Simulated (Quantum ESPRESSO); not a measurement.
# PbS (Galena): functionals and potentials for phonons

How much do the vibrations of PbS (Galena) move from one level of theory to another?

Calculated with Quantum ESPRESSO 7.5; DFT LDA, scalar-relativistic, plane waves, PseudoDojo norm-conserving pseudopotentials.

The database entry behind the starting cell differs from later determinations by our own check (about 0.1 % short), so it need not match the best structure at ambient conditions.

## Step 1: The starting structure

Symmetry: Fm-3m, No. 225, cubic system. The conventional cell has a = 5.931 Å, b = 5.931 Å, c = 5.931 Å, α = 90.00°, β = 90.00°, γ = 90.00°. Nearest to Pb lie 6 S at 2.97 Å. S has 6 Pb at 2.97 Å nearest. Farther neighbours and most contacts between anions are not listed.

## Step 2: A probe with smearing

Before anything dear is run, a loose run with smearing shows whether this is a metal and how far the cell is from rest.

probe.in

```
&CONTROL
  calculation = 'scf'
  prefix      = 'x'
  outdir      = './tmp'
  pseudo_dir  = './pseudo'
  tprnfor     = .true.
  tstress     = .true.
  verbosity   = 'high'
/
&SYSTEM
  ibrav       = 0
  nat         = 2
  ntyp        = 2
  ecutwfc     = 56.0
  occupations = 'smearing'
  smearing    = 'gaussian'
  degauss     = 0.01
/
&ELECTRONS
  conv_thr         = 1.0d-07
  mixing_beta      = 0.7
  electron_maxstep = 100
/
ATOMIC_SPECIES
 Pb    207.2000  Pb.upf
 S      32.0600  S.upf
CELL_PARAMETERS angstrom
    -2.965750000    0.000000000    2.965750000
     0.000000000    2.965750000    2.965750000
    -2.965750000    2.965750000    0.000000000
ATOMIC_POSITIONS crystal
 Pb     0.000000000   0.000000000   0.000000000
 S      0.500000000   0.500000000   0.500000000
K_POINTS automatic
 6 6 6 0 0 0
```

Launch:

```sh
$ OMP_NUM_THREADS=1 mpirun -n 4 pw.x -nk 4 -in probe.in > probe.out
```

The program printed:

```text
[banners, grids, parts of the stress and lines that vanish by symmetry left out]
Program PWSCF v.7.5
     Message from routine setup:
     using ibrav=0 with symmetry is DISCOURAGED, use correct ibrav instead
[...]
kinetic-energy cutoff     =      56.0000  Ry
     charge density cutoff     =     224.0000  Ry
     scf convergence threshold =      1.0E-07
[...]
Exchange-correlation= SLA  PW   NOGX NOGC
                           (   1   4   0   0   0   0   0)
[...]
48 Sym. Ops., with inversion, found
[...]
(     0          1          0      )
                  (     0          0          1      )
[...]
(  0.0000000  1.0000000  0.0000000 )
                  ( -0.0000000 -0.0000000  1.0000000 )
[...]
(     1          0         -1      )
                  (     0          0         -1      )
[...]
( -0.0000000 -1.0000000 -0.0000000 )
[...]
(     0          1         -1      )
                  (     0          1          0      )
[...]
( -1.0000000  0.0000000  0.0000000 )
                  (  0.0000000  1.0000000 -0.0000000 )
[...]
number of k points=    16  Gaussian smearing, width (Ry)=  0.0100
[...]
End of self-consistent calculation
[...]
the Fermi energy is     8.4878 ev
!    total energy              =    -162.71672653 Ry
[...]
convergence has been achieved in   7 iterations
[...]
atom    1 type  1   force =     0.00000000   -0.00000000   -0.00000000
     atom    2 type  2   force =    -0.00000000   -0.00000000   -0.00000000
[...]
Total force =     0.000000     Total SCF correction =     0.000000
[...]
total   stress  (Ry/bohr**3)                   (kbar)     P=      -26.55
[...]
XML data file, charge density, pseudopotentials, collected wavefunctions

   JOB DONE.
```

The job ended after 2.8 s (4 MPI ranks of AMD EPYC 7B13 (Zen 3), shared host; 10 s of CPU time).

This step gave:

```yaml
volume_per_atom: 26.09 Å³
pressure: -2.655 GPa
gap_on_the_k_mesh: 0.2440 eV
```

A gap of 0.24 eV on this mesh is too small to trust, so smearing is kept; the start stands at -2.7 GPa.

## Step 3: Relaxation

The relaxation runs at a cutoff a fifth above that of the response, since stress converges more slowly with the basis than frequencies do. Forces and stress are brought to rest with tight thresholds.

relax.in

```
&CONTROL
  calculation   = 'vc-relax'
  prefix        = 'x'
  outdir        = './tmp'
  pseudo_dir    = './pseudo'
  tprnfor       = .true.
  tstress       = .true.
  forc_conv_thr = 2.0d-05
  etot_conv_thr = 1.0d-07
  nstep         = 40
/
&SYSTEM
  ibrav       = 0
  nat         = 2
  ntyp        = 2
  ecutwfc     = 67
  occupations = 'smearing'
  smearing    = 'gaussian'
  degauss     = 0.002
/
&ELECTRONS
  conv_thr         = 1.0d-11
  mixing_beta      = 0.7
  electron_maxstep = 100
/
&IONS
/
&CELL
  press_conv_thr = 0.2
/
ATOMIC_SPECIES
 Pb    207.2000  Pb.upf
 S      32.0600  S.upf
CELL_PARAMETERS angstrom
    -2.965750000    0.000000000    2.965750000
     0.000000000    2.965750000    2.965750000
    -2.965750000    2.965750000    0.000000000
ATOMIC_POSITIONS crystal
 Pb     0.000000000   0.000000000   0.000000000
 S      0.500000000   0.500000000   0.500000000
K_POINTS automatic
 10 10 10 0 0 0
```

Launch:

```sh
$ OMP_NUM_THREADS=1 mpirun -n 4 pw.x -nk 4 -in relax.in > relax.out
```

The program printed:

```text
[banners, grids, parts of the stress and lines that vanish by symmetry left out]
[banner, memory and clock lines left out]
Program PWSCF v.7.5

[...]
kinetic-energy cutoff     =      67.0000  Ry
     charge density cutoff     =     268.0000  Ry
     scf convergence threshold =      1.0E-11
[...]
energy convergence thresh.=      1.0E-07
     force convergence thresh. =      2.0E-05
     press convergence thresh. =      2.0E-01
     Exchange-correlation= SLA  PW   NOGX NOGC
                           (   1   4   0   0   0   0   0)
[...]
48 Sym. Ops., with inversion, found
[...]
number of k points=    47  Gaussian smearing, width (Ry)=  0.0020
[...]
End of self-consistent calculation
[...]
the Fermi energy is     8.4883 ev
!    total energy              =    -162.71654494 Ry
[...]
convergence has been achieved in  10 iterations
[...]
atom    1 type  1   force =    -0.00000000    0.00000000   -0.00000000
     atom    2 type  2   force =     0.00000000   -0.00000000    0.00000000
     Total force =     0.000000     Total SCF correction =     0.000000
[...]
total   stress  (Ry/bohr**3)                   (kbar)     P=      -25.72
[...]
number of bfgs steps    =   0
[...]
CELL_PARAMETERS (angstrom)
[...]
ATOMIC_POSITIONS (crystal)
Pb              -0.0000000000        0.0000000000        0.0000000000
S                0.5000000000        0.5000000000        0.5000000000
[...]
New effective cutoffs (rho, wfc):  270.07   67.58
[...]
End of self-consistent calculation
[...]
the Fermi energy is     8.6940 ev
!    total energy              =    -162.71723626 Ry
[...]
convergence has been achieved in   7 iterations
[...]
atom    1 type  1   force =     0.00000000    0.00000000    0.00000000
     atom    2 type  2   force =    -0.00000000   -0.00000000   -0.00000000
     Total force =     0.000000     Total SCF correction =     0.000000
[...]
total   stress  (Ry/bohr**3)                   (kbar)     P=      -18.44
[...]
number of bfgs steps    =   1
[...]
CELL_PARAMETERS (angstrom)
[...]
ATOMIC_POSITIONS (crystal)
Pb              -0.0000000000        0.0000000000       -0.0000000000
S                0.5000000000        0.5000000000        0.5000000000
[...]
New effective cutoffs (rho, wfc):  273.66   68.48
[...]
End of self-consistent calculation
[...]
the Fermi energy is     9.0061 ev
!    total energy              =    -162.71782175 Ry
[...]
convergence has been achieved in   9 iterations
[...]
atom    1 type  1   force =     0.00000000   -0.00000000    0.00000000
     atom    2 type  2   force =     0.00000000    0.00000000    0.00000000
     Total force =     0.000000     Total SCF correction =     0.000000
[...]
total   stress  (Ry/bohr**3)                   (kbar)     P=       -6.61
[...]
number of bfgs steps    =   2
[...]
CELL_PARAMETERS (angstrom)
[...]
ATOMIC_POSITIONS (crystal)
[...]
New effective cutoffs (rho, wfc):  275.66   68.98
[...]
End of self-consistent calculation
[...]
the Fermi energy is     9.1808 ev
!    total energy              =    -162.71790141 Ry
[...]
convergence has been achieved in   8 iterations
[...]
atom    1 type  1   force =    -0.00000000   -0.00000000    0.00000000
     atom    2 type  2   force =     0.00000000    0.00000000    0.00000000
     Total force =     0.000000     Total SCF correction =     0.000000
[...]
total   stress  (Ry/bohr**3)                   (kbar)     P=        0.33
[...]
number of bfgs steps    =   3
[...]
CELL_PARAMETERS (angstrom)
[...]
ATOMIC_POSITIONS (crystal)
[...]
New effective cutoffs (rho, wfc):  275.57   68.96
[...]
End of self-consistent calculation
[...]
the Fermi energy is     9.1726 ev
!    total energy              =    -162.71790160 Ry
[...]
convergence has been achieved in   7 iterations
[...]
atom    1 type  1   force =     0.00000000    0.00000000    0.00000000
     atom    2 type  2   force =    -0.00000000   -0.00000000   -0.00000000
     Total force =     0.000000     Total SCF correction =     0.000000
[...]
total   stress  (Ry/bohr**3)                   (kbar)     P=       -0.00
[...]
number of bfgs steps    =   4
[...]
small trust_radius: resetting bfgs history
[...]
CELL_PARAMETERS (angstrom)
[...]
ATOMIC_POSITIONS (crystal)
[...]
New effective cutoffs (rho, wfc):  275.57   68.96
[...]
End of self-consistent calculation
[...]
the Fermi energy is     9.1726 ev
!    total energy              =    -162.71790160 Ry
[...]
convergence has been achieved in   3 iterations
[...]
atom    1 type  1   force =    -0.00000000    0.00000000   -0.00000000
     atom    2 type  2   force =    -0.00000000    0.00000000   -0.00000000
     Total force =     0.000000     Total SCF correction =     0.000000
[...]
total   stress  (Ry/bohr**3)                   (kbar)     P=       -0.00
[...]
bfgs converged in   6 scf cycles and   5 bfgs steps
[...]
End of BFGS Geometry Optimization
     Final enthalpy           =    -162.7179015985 Ry
     File ./tmp/x.bfgs deleted, as requested
[...]
CELL_PARAMETERS (angstrom)
[...]
ATOMIC_POSITIONS (crystal)
Pb               0.0000000000        0.0000000000       -0.0000000000
S                0.5000000000        0.5000000000        0.5000000000
[...]
Final scf calculation at the relaxed structure.
[...]
kinetic-energy cutoff     =      67.0000  Ry
     charge density cutoff     =     268.0000  Ry
     scf convergence threshold =      1.0E-13
[...]
press convergence thresh. =      2.0E-01
     Exchange-correlation= SLA  PW   NOGX NOGC
                           (   1   4   0   0   0   0   0)
[...]
48 Sym. Ops., with inversion, found
[...]
number of k points=    47  Gaussian smearing, width (Ry)=  0.0020
[...]
c_bands:  1 eigenvalues not converged
[...]
End of self-consistent calculation
[...]
the Fermi energy is     9.1726 ev
!    total energy              =    -162.71790108 Ry
[...]
convergence has been achieved in  11 iterations
[...]
atom    1 type  1   force =    -0.00000000   -0.00000000    0.00000000
     atom    2 type  2   force =    -0.00000000    0.00000000   -0.00000000
     Total force =     0.000000     Total SCF correction =     0.000000
[...]
total   stress  (Ry/bohr**3)                   (kbar)     P=       -0.01
[...]
XML data file, charge density, pseudopotentials, collected wavefunctions
```

Wall time 48 s (4 MPI ranks); 3.2 min of CPU time.

The steps of the relaxation:

| step | energy less that of the first step (eV) | largest force (eV/Å) | pressure (GPa) | volume (Å³) |
| --- | --- | --- | --- | --- |
| 1 | 0.0000 | 0.0000 | -2.57 | 52.17 |
| 2 | -0.0094 | 0.0000 | -1.84 | 51.49 |
| 3 | -0.0174 | 0.0000 | -0.66 | 50.48 |
| 4 | -0.0185 | 0.0000 | 0.03 | 49.93 |
| 5 | -0.0185 | 0.0000 | 0.00 | 49.96 |
| 6 | -0.0185 | 0.0000 | 0.00 | 49.96 |
| 7 | -0.0185 | 0.0000 | 0.00 | 49.96 |

| conventional cell, symmetrised | before | after | change |
| --- | --- | --- | --- |
| a (Å) | 5.931 | 5.846 | -1.4 % |
| b (Å) | 5.931 | 5.846 | -1.4 % |
| c (Å) | 5.931 | 5.846 | -1.4 % |
| volume (Å³/atom) | 26.09 | 24.98 | -4.2 % |

The relaxed structure:

```
CELL_PARAMETERS angstrom
-2.92319 0.00000 2.92319
0.00000 2.92319 2.92319
-2.92319 2.92319 0.00000
ATOMIC_POSITIONS crystal
Pb 0.00000 0.00000 0.00000
S 0.50000 0.50000 0.50000
```

The last row of the table of steps is pw.x's closing run on a basis chosen anew for the final cell, so its energy can jump.

Read from the output:

- volume per atom: 24.98 Å³
- pressure: -0.001 GPa
- gap on the k-mesh: 0.07800 eV

The volume changes by -4.2 % from the cell with which this run began.

## Step 4: Ground state

The response is built on this ground state, so it is converged far tighter than an energy would need. Smearing stays on, as the first look found no gap above 0.3 eV.

scf.in

```
&CONTROL
  calculation = 'scf'
  prefix      = 'x'
  outdir      = './tmp'
  pseudo_dir  = './pseudo'
  tprnfor     = .true.
  tstress     = .true.
/
&SYSTEM
  ibrav       = 0
  nat         = 2
  ntyp        = 2
  ecutwfc     = 56.0
  occupations = 'smearing'
  smearing    = 'gaussian'
  degauss     = 0.002
/
&ELECTRONS
  conv_thr         = 1.0d-12
  mixing_beta      = 0.7
  electron_maxstep = 100
/
ATOMIC_SPECIES
 Pb    207.2000  Pb.upf
 S      32.0600  S.upf
CELL_PARAMETERS angstrom
    -2.923189136    0.000000000    2.923189136
     0.000000000    2.923189136    2.923189136
    -2.923189136    2.923189136    0.000000000
ATOMIC_POSITIONS crystal
 Pb     0.000000000   0.000000000   0.000000000
 S      0.500000000   0.500000000   0.500000000
K_POINTS automatic
 12 12 12 0 0 0
```

Launch:

```sh
$ OMP_NUM_THREADS=1 mpirun -n 4 pw.x -nk 4 -in scf.in > scf.out
```

The program printed:

```text
[banners, grids, parts of the stress and lines that vanish by symmetry left out]
[banner, memory and clock lines left out]
Program PWSCF v.7.5

[...]
kinetic-energy cutoff     =      56.0000  Ry
     charge density cutoff     =     224.0000  Ry
     scf convergence threshold =      1.0E-12
[...]
Exchange-correlation= SLA  PW   NOGX NOGC
                           (   1   4   0   0   0   0   0)
[...]
48 Sym. Ops., with inversion, found
[...]
number of k points=    72  Gaussian smearing, width (Ry)=  0.0020
[...]
End of self-consistent calculation
[...]
the Fermi energy is     9.1727 ev
!    total energy              =    -162.71784847 Ry
[...]
convergence has been achieved in  11 iterations
[...]
atom    1 type  1   force =     0.00000000   -0.00000000   -0.00000000
     atom    2 type  2   force =    -0.00000000   -0.00000000    0.00000000
     Total force =     0.000000     Total SCF correction =     0.000000
[...]
total   stress  (Ry/bohr**3)                   (kbar)     P=       -0.03
[...]
XML data file, charge density, pseudopotentials, collected wavefunctions
```

It took 9.5 s on 4 MPI ranks; 37 s of CPU time.

Read from the output:

```yaml
pressure: -0.003000 GPa
gap_on_the_k_mesh: 0.07780 eV
```

The cell stands at -0.0030 GPa, close enough for phonons.

(Part 1 of 5 ends here.)

[Host names and launcher messages were left out of these logs when they were recorded.]

[Logs are printed without paths, hosts, clocks, repeated set-up lines and the standing remarks that a program may print on its own settings, such as how far it seeks lower states.]

[Hosts, paths, dates, database ids (printed as entryN), source tags and the programs' standing remarks are cut or masked in the printed files.]
